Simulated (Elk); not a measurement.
# BaFeO3: moments or none, part 2 of 2

Wanted: the moments of BaFeO3 and the energy gained by spin polarisation.

Elk 11.2.3 (patched build); PBE with U = 4.50 eV on Fe d; all-electron APW+lo, Dirac cores, scalar-relativistic bands.

So far. Step 2 (Start 1: ferro +): After 26 cycles the largest moment stands at 3.92 μB.

The database entry behind the starting cell differs from later determinations by our own check (an axis about 1.3 % long against later determinations), so it need not match the best structure at ambient conditions.

## Step 3: Order 2, typed as no spin polarisation

This run holds no moments, which gives a state to set the others against.

The input, elk.in:

```
tasks
  0

xctype
  20

rgkmax
  7.0

nempty
  12

swidth
  0.003675

epsengy
  1e-05

maxscl
  100

lmaxi
  3

sppath
  './'

avec
  7.59669902100 0.00000000000 0.00000000000
  0.00000000000 7.59669902100 0.00000000000
  0.00000000000 0.00000000000 7.59669902100

atoms
  3
  'Ba.in'
  1
  0.0000000000 0.0000000000 0.0000000000   0.000000 0.000000 0.000000
  'Fe.in'
  1
  0.5000000000 0.5000000000 0.5000000000   0.000000 0.000000 0.000000
  'O.in'
  3
  0.5000000000 0.5000000000 0.0000000000   0.000000 0.000000 0.000000
  0.0000000000 0.5000000000 0.5000000000   0.000000 0.000000 0.000000
  0.5000000000 0.0000000000 0.5000000000   0.000000 0.000000 0.000000

ngridk
  8 8 8

dft+u
  1 1
  2 2 0.165372 0.000000
```

On the command line:

```console
$ OMP_NUM_THREADS=8 elk
```

Numbers of over 12 decimals in the logs are rounded to 6 here.

The program printed:

```text
Warning(gndstate): forces or DFT+U at lmaxo under 8 : 6
  [figures from our tests cut]: type lmaxo 8 and lmaxapw 10

--- INFO.OUT ---
┌─────────────────────────┐
│ Elk code version 11.2.3 │
└─────────────────────────┘

All units are atomic (Hartree, Bohr, etc.)

┌─────────────────────────────────────────────────┐
│ Ground-state run starting from atomic densities │
└─────────────────────────────────────────────────┘

Lattice vectors :
   7.596699021       0.000000000       0.000000000
   0.000000000       7.596699021       0.000000000
   0.000000000       0.000000000       7.596699021

Species : 1 (Ba)
 parameters loaded from : Ba.in
 name : barium
 nuclear charge    :   -56.00000000
 electronic charge :    56.00000000
 atomic mass :    250331.8071
 muffin-tin radius :    2.800000000
 number of radial points in muffin-tin :   1393
 inner part over the whole radius :   0.9950032293E-02
 number on inner part of muffin-tin    :    996
 approximate nuclear radius :   0.9171481901E-04
 number of mesh points to nuclear radius :    504
 atomic positions (lattice), magnetic fields (Cartesian) :
  1 :   0.00000000  0.00000000  0.00000000    0.00000000  0.00000000  0.00000000

Species : 2 (Fe)
 parameters loaded from : Fe.in
 name : iron
 nuclear charge    :   -26.00000000
 electronic charge :    26.00000000
 atomic mass :    101799.2075
 muffin-tin radius :    2.141914006
 number of radial points in muffin-tin :    993
 inner part over the whole radius :   0.9919286542E-02
 number on inner part of muffin-tin    :    698
 approximate nuclear radius :   0.7160107270E-04
 number of mesh points to nuclear radius :    334
 atomic positions (lattice), magnetic fields (Cartesian) :
  1 :   0.50000000  0.50000000  0.50000000    0.00000000  0.00000000  0.00000000

Species : 3 (O)
 parameters loaded from : O.in
 name : oxygen
 nuclear charge    :   -8.000000000
 electronic charge :    8.000000000
 atomic mass :    29165.12205
 muffin-tin radius :    1.606435505
 number of radial points in muffin-tin :    593
 inner part over the whole radius :   0.9821042156E-02
 number on inner part of muffin-tin    :    406
 approximate nuclear radius :   0.5115538663E-04
 number of mesh points to nuclear radius :    174
 atomic positions (lattice), magnetic fields (Cartesian) :
  1 :   0.50000000  0.50000000  0.00000000    0.00000000  0.00000000  0.00000000
  2 :   0.00000000  0.50000000  0.50000000    0.00000000  0.00000000  0.00000000
  3 :   0.50000000  0.00000000  0.50000000    0.00000000  0.00000000  0.00000000

Total number of atoms per unit cell :    5
Total muffin-tin volume :    185.2095994
 ratio of muffin-tin to unit cell volume :   0.4224630518

Spin treatment :
 spin-unpolarised

Number of Bravais lattice symmetries :   48
Number of crystal symmetries         :   48
Crystal has inversion symmetry
Real symmetric eigensolver will be used

k-point grid :      8     8     8
k-point offset :    0.000000000       0.000000000       0.000000000
k-point set is reduced with full crystal symmetry group
Total number of k-points :       35

Muffin-tin radius times maximum |G+k| :    7.000000000
 using average radius
Maximum |G+k| for APW functions       :    3.585617181
Maximum (1/2)|G+k|²                   :    6.428325284
Maximum |G| for potential and density :    12.00000000
Constant for pseudocharge density :    8
 order of it for each species :   15  15  15
 order of it for pair densities of each species (exact exchange by exxq0 0: 15) :   15  12   5
Radial integration step length :    1

G-vector grid sizes :     30    30    30
Number of G-vectors :    12893

Maximum angular momentum used for
 APW functions            :    8
 outer part of muffin-tin :    6
 inner part of muffin-tin :    3

Number of empty states         :     60
Total number of valence states :     88
Total number of core states    :     52

Third-order local-orbitals added for an l without core states : T
Total number of local-orbitals :     65

Exchange-correlation functional :     20     0     0
 Perdew-Burke-Ernzerhof, Phys. Rev. Lett. 77, 3865 (1996)
 gradient requirement :    1
 generalised gradient approximation (GGA)

DFT+U calculation
 fully localised limit (FLL)
 see Phys. Rev. B 52, R5467 (1995)
 species : 2 (Fe), l = 2, U =   0.16537200, J =   0.00000000

Smearing type :    3
 Fermi-Dirac
Smearing width :   0.3675000000E-02
Effective electronic temperature (K) :    1160.473216

Mixing type :    3
 Broyden mixing, J. Phys. A: Math. Gen. 17, L317 (1984)

Kohn-Sham potential initialised from atomic data

┌──────────────────────────────┐
│ Self-consistent loop started │
└──────────────────────────────┘

┌─────────────────┐
│ Loop number : 1 │
└─────────────────┘

Energies :
 Fermi                       :     0.139792
 sum of occupied eigenvalues :     -5867.6039869441
 electron kinetic            :      10196.004380151
 core electron kinetic       :      9748.6373989785
 Coulomb                     :     -19554.963212772
 Coulomb potential           :     -15703.681752610
 nuclear-nuclear             :     -1027.0915150280
 electron-nuclear            :     -21372.902958174
 Hartree                     :      2845.0312604302
 Madelung                    :     -11703.122336467
 xc potential                :     -359.92661448531
 exchange                    :     -274.43966490672
 correlation                 :     -5.063001
 DFT+U                       :     0.198731
 electron entropic           :    -0.85638834167810E-02
 total energy                :     -9638.2713314015

Density of states at Fermi energy :    203.5919592
 (states/Hartree/unit cell)

Estimated indirect band gap :   0.4163381867E-03
 from k-point 22 to k-point 24
Estimated direct band gap   :   0.3457170179E-02
 at k-point 22

Charges :
 core                        :    52.00000000
 valence                     :    54.00000000
 interstitial                :    6.706541623
 muffin-tins (core leakage)
  species : 1 (Ba)
   atom 1                    :    53.61803305     (  0.5191472709E-05)
  species : 2 (Fe)
   atom 1                    :    22.86102997     ( -0.2192823700E-06)
  species : 3 (O)
   atom 1                    :    7.604798453     ( -0.1720431864E-06)
   atom 2                    :    7.604798453     ( -0.1720431864E-06)
   atom 3                    :    7.604798453     ( -0.1720431864E-06)
 total in muffin-tins        :    99.29345838
 total calculated charge     :    105.9994920
 total charge                :    106.0000000
 error                       :   0.5079686894E-03

[... earlier loops left out ...]

┌──────────────────┐
│ Loop number : 31 │
└──────────────────┘

Energies :
 Fermi                       :     0.228083
 sum of occupied eigenvalues :     -5853.3799867865
 electron kinetic            :      10203.036689242
 core electron kinetic       :      9748.0846772028
 Coulomb                     :     -19561.390389754
 Coulomb potential           :     -15691.928178642
 nuclear-nuclear             :     -1027.0915150280
 electron-nuclear            :     -21397.190890441
 Hartree                     :      2862.8920157150
 Madelung                    :     -11715.426300433
 xc potential                :     -364.48849738681
 exchange                    :     -274.73057813892
 correlation                 :     -5.084156
 DFT+U                       :     0.327224
 electron entropic           :    -0.95053555988101E-02
 total energy                :     -9637.8507160650

Density of states at Fermi energy :    225.5911566
 (states/Hartree/unit cell)

Estimated indirect band gap :   0.5296810935E-03
 from k-point 25 to k-point 12
Estimated direct band gap   :   0.5375491121E-02
 at k-point 24

Charges :
 core                        :    52.00000000
 valence                     :    54.00000000
 interstitial                :    6.757133596
 muffin-tins (core leakage)
  species : 1 (Ba)
   atom 1                    :    53.74481906     (  0.5060969812E-05)
  species : 2 (Fe)
   atom 1                    :    24.24929102     ( -0.2192831072E-06)
  species : 3 (O)
   atom 1                    :    7.082918777     ( -0.1696551233E-06)
   atom 2                    :    7.082918777     ( -0.1696551233E-06)
   atom 3                    :    7.082918777     ( -0.1696551233E-06)
 total in muffin-tins        :    99.24286640
 total calculated charge     :    105.9996705
 total charge                :    106.0000000
 error                       :   0.3294657307E-03

┌──────────────────────────────┐
│ Self-consistent loop stopped │
└──────────────────────────────┘

Warning : forces or DFT+U at lmaxo under 8 : 6

Wrote STATE.OUT
```

It took 66 s on 8 threads of Arm Neoverse V2, shared host; peak memory 0.75 GiB; 7.3 min of CPU time.

Read from the output:

```
density of states at the Fermi level : 8.290 states/eV/cell
final state                          : non-magnetic (no spin polarisation)
```

It lies 2874 meV a seeded atom over the first start.

## Step 4: Energies of the orders

These are free energies at a smearing of 0.1 eV, so its entropy term is in the differences. They are divided by the number of seeded atoms, so that cells of unlike size compare.

Orders:

| start | final state | typed order kept | energy over the lowest (meV a seeded atom) | largest sphere moment (μB) | net moment (μB a primitive cell) | DOS at the Fermi level (states/eV a primitive cell) | mesh matched | CPU time (s) |
| --- | --- | --- | --- | --- | --- | --- | --- | --- |
| ferro + | ferromagnetic | yes | 0 | 3.916 | 4.231 | 1.922 | yes | 1126 |
| no spin polarisation | non-magnetic | - | 2874 | 0 | 0 | 8.29 | yes | 435.3 |

## Step 5: Orbital moments

Orbital moments arise only with spin–orbit coupling, and measured moments hold them.

The run goes on from the saved lowest state, with the moments along the z axis of the cell.

Changes to elk.in since step 3:

```diff
@@ -1,3 +1,4 @@
 tasks
-  0
+  1
+  15
 
@@ -15,2 +16,5 @@
 
+reducebf
+  0.6
+
 epsengy
@@ -23,2 +27,11 @@
   3
+
+spinpol
+  .true.
+
+spinorb
+  .true.
+
+cmagz
+  .true.
 
@@ -39,3 +52,3 @@
   1
-  0.5000000000 0.5000000000 0.5000000000   0.000000 0.000000 0.000000
+  0.5000000000 0.5000000000 0.5000000000   0.000000 0.000000 -0.000400
   'O.in'
```

On the command line:

```console
$ OMP_NUM_THREADS=8 elk
```

The program printed:

```text
Warning(gndstate): forces or DFT+U at lmaxo under 8 : 6
  [figures from our tests cut]: type lmaxo 8 and lmaxapw 10
Warning(chksvso): spin-orbit splittings by the second variation are low [figures from our tests cut]: local-orbitals by j (lorbdm 7 and 8, zora) mend levels alone

--- INFO.OUT ---
┌─────────────────────────┐
│ Elk code version 11.2.3 │
└─────────────────────────┘

All units are atomic (Hartree, Bohr, etc.)

┌──────────────────────────────────────────┐
│ Ground-state run resuming from STATE.OUT │
└──────────────────────────────────────────┘

Lattice vectors :
   7.596699021       0.000000000       0.000000000
   0.000000000       7.596699021       0.000000000
   0.000000000       0.000000000       7.596699021

Species : 1 (Ba)
 parameters loaded from : Ba.in
 name : barium
 nuclear charge    :   -56.00000000
 electronic charge :    56.00000000
 atomic mass :    250331.8071
 muffin-tin radius :    2.800000000
 number of radial points in muffin-tin :   1393
 inner part over the whole radius :   0.9950032293E-02
 number on inner part of muffin-tin    :    996
 approximate nuclear radius :   0.9171481901E-04
 number of mesh points to nuclear radius :    504
 atomic positions (lattice), magnetic fields (Cartesian) :
  1 :   0.00000000  0.00000000  0.00000000    0.00000000  0.00000000  0.00000000

Species : 2 (Fe)
 parameters loaded from : Fe.in
 name : iron
 nuclear charge    :   -26.00000000
 electronic charge :    26.00000000
 atomic mass :    101799.2075
 muffin-tin radius :    2.141914006
 number of radial points in muffin-tin :    993
 inner part over the whole radius :   0.9919286542E-02
 number on inner part of muffin-tin    :    698
 approximate nuclear radius :   0.7160107270E-04
 number of mesh points to nuclear radius :    334
 atomic positions (lattice), magnetic fields (Cartesian) :
  1 :   0.50000000  0.50000000  0.50000000    0.00000000  0.00000000  0.00000000

Species : 3 (O)
 parameters loaded from : O.in
 name : oxygen
 nuclear charge    :   -8.000000000
 electronic charge :    8.000000000
 atomic mass :    29165.12205
 muffin-tin radius :    1.606435505
 number of radial points in muffin-tin :    593
 inner part over the whole radius :   0.9821042156E-02
 number on inner part of muffin-tin    :    406
 approximate nuclear radius :   0.5115538663E-04
 number of mesh points to nuclear radius :    174
 atomic positions (lattice), magnetic fields (Cartesian) :
  1 :   0.50000000  0.50000000  0.00000000    0.00000000  0.00000000  0.00000000
  2 :   0.00000000  0.50000000  0.50000000    0.00000000  0.00000000  0.00000000
  3 :   0.50000000  0.00000000  0.50000000    0.00000000  0.00000000  0.00000000

Total number of atoms per unit cell :    5
Total muffin-tin volume :    185.2095994
 ratio of muffin-tin to unit cell volume :   0.4224630518

Spin treatment :
 spin-polarised
 spin-orbit coupling
 global magnetic field (Cartesian) :    0.000000000       0.000000000       0.000000000
 collinear magnetisation in z-direction

Number of Bravais lattice symmetries :   48
Number of crystal symmetries         :    8
Crystal has inversion symmetry
Real symmetric eigensolver will be used

k-point grid :      8     8     8
k-point offset :    0.000000000       0.000000000       0.000000000
k-point set is reduced with full crystal symmetry group
Total number of k-points :       90

Muffin-tin radius times maximum |G+k| :    7.000000000
 using average radius
Maximum |G+k| for APW functions       :    3.585617181
Maximum (1/2)|G+k|²                   :    6.428325284
Maximum |G| for potential and density :    12.00000000
Constant for pseudocharge density :    8
 order of it for each species :   15  15  15
 order of it for pair densities of each species (exact exchange by exxq0 0: 15) :   15  12   5
Radial integration step length :    1

G-vector grid sizes :     30    30    30
Number of G-vectors :    12893

Maximum angular momentum used for
 APW functions            :    8
 outer part of muffin-tin :    6
 inner part of muffin-tin :    3

Number of empty states         :     60
Total number of valence states :    176
Total number of core states    :     52

Third-order local-orbitals added for an l without core states : T
Total number of local-orbitals :     65

Exchange-correlation functional :     20     0     0
 Perdew-Burke-Ernzerhof, Phys. Rev. Lett. 77, 3865 (1996)
 gradient requirement :    1
 generalised gradient approximation (GGA)

DFT+U calculation
 fully localised limit (FLL)
 see Phys. Rev. B 52, R5467 (1995)
 species : 2 (Fe), l = 2, U =   0.16537200, J =   0.00000000

Smearing type :    3
 Fermi-Dirac
Smearing width :   0.3675000000E-02
Effective electronic temperature (K) :    1160.473216

Mixing type :    3
 Broyden mixing, J. Phys. A: Math. Gen. 17, L317 (1984)

Potential read in from STATE.OUT

┌──────────────────────────────┐
│ Self-consistent loop started │
└──────────────────────────────┘

[... earlier loops left out ...]

┌──────────────────┐
│ Loop number : 18 │
└──────────────────┘

Energies :
 Fermi                       :     0.237051
 sum of occupied eigenvalues :     -5854.0256689774
 electron kinetic            :      10203.358883822
 core electron kinetic       :      9748.0270775931
 Coulomb                     :     -19561.731473915
 Coulomb potential           :     -15692.698078702
 nuclear-nuclear             :     -1027.0915150280
 electron-nuclear            :     -21397.053297738
 Hartree                     :      2862.4133388514
 Madelung                    :     -11715.382434564
 xc potential                :     -364.35755437631
 xc effective B-field        :    -0.328918
 external B-field            :      0.000000
 exchange                    :     -274.88669475784
 correlation                 :     -5.072237
 DFT+U                       :     0.371463
 electron entropic           :    -0.23986383891378E-02
 total energy                :     -9637.9624570594
 (external B-field energy excluded from total)

Density of states at Fermi energy :    52.53438995
 (states/Hartree/unit cell)

Estimated indirect band gap :   0.6530054607E-03
 from k-point 49 to k-point 18
Estimated direct band gap   :   0.2736019126E-02
 at k-point 54

Charges :
 core                        :    52.00000000
 valence                     :    54.00000000
 interstitial                :    6.835835770
 muffin-tins (core leakage)
  species : 1 (Ba)
   atom 1                    :    53.76812048     (  0.5078850776E-05)
  species : 2 (Fe)
   atom 1                    :    24.05523239     ( -0.2192836046E-06)
  species : 3 (O)
   atom 1                    :    7.113553152     ( -0.1693278660E-06)
   atom 2                    :    7.113629103     ( -0.1693298879E-06)
   atom 3                    :    7.113629103     ( -0.1693298879E-06)
 total in muffin-tins        :    99.16416423
 total calculated charge     :    105.9996148
 total charge                :    106.0000000
 error                       :   0.3851504536E-03

Moments :
 interstitial                :   0.1186165608
 muffin-tins
  species : 1 (Ba)
   atom 1                    :   0.7537011646E-02
  species : 2 (Fe)
   atom 1                    :    3.914538758
  species : 3 (O)
   atom 1                    :   0.6174994651E-01
   atom 2                    :   0.6263420303E-01
   atom 3                    :   0.6263420303E-01
 total in muffin-tins        :    4.109094123
 total moment                :    4.227710683

┌──────────────────────────────┐
│ Self-consistent loop stopped │
└──────────────────────────────┘

Warning : forces or DFT+U at lmaxo under 8 : 6

Wrote STATE.OUT
```

Run time: 7.7 min. Hardware: 8 threads; peak memory 0.97 GiB.

Spin moment in the muffin-tin sphere by atom:

| atom | spin moment in the muffin-tin sphere (μB) |
| --- | --- |
| Ba1 | 0.01 |
| Fe2 | 3.91 |
| O3 | 0.06 |
| O4 | 0.06 |
| O5 | 0.06 |

This step gave:

```yaml
density_of_states_at_the_fermi_level: 1.931 states/eV/cell
moment_between_the_spheres: 0.1186 μB
magnetization: 4.228 μB
final_state: ferromagnetic
```

Orbital moment <L> in the sphere by atom:

| atom | x (μB) | y (μB) | z (μB) | size |
| --- | --- | --- | --- | --- |
| Ba1 | 0.0000 | 0.0000 | 0.0002 | 0.0002 |
| Fe2 | 0.0000 | 0.0000 | 0.0155 | 0.0155 |
| O3 | 0.0000 | 0.0000 | -0.0020 | 0.0020 |
| O4 | 0.0000 | 0.0000 | 0.0011 | 0.0011 |
| O5 | 0.0000 | 0.0000 | 0.0011 | 0.0011 |

## Step 6: Results

* lower run: with moments
* largest site moment: 3.92 μB
* run without spin seeds, over the lowest: 2874 meV a seeded atom
* with spin–orbit coupling: largest spin moment and its orbital moment: 3.91 and 0.0155 μB

The crystal holds moments, up to 3.92 μB, and gains 2874 meV a seeded atom by them. Under a U a spinless open shell is left with part-filled orbitals, which the U penalises, so its energy is no clean measure of what the moments gain. The orbital moment is almost quenched. No antiferromagnetic order was tried, so the session says nothing on how the moments order. The net moment is no whole number, as in a metal, where a U can create or inflate moments that the crystal lacks. With a GGA and lmaxo under 10 this build's totals carry angular errors that reach some ten meV an atom in oxides, so smaller differences are in doubt.

[Logs and program files are shortened in this print: banners, set-up blocks, solver, clock and traceback lines can be left out without a mark of their own.]

[Logs are printed without paths, hosts, clocks, repeated set-up lines and the standing remarks that a program may print on its own settings, such as how far it seeks lower states.]

[Hosts, paths, dates, database ids (printed as entryN), source tags and the programs' standing remarks are cut or masked in the printed files.]

[Where a cell is said to come from a database of computed structures, the database is the Materials Project.]
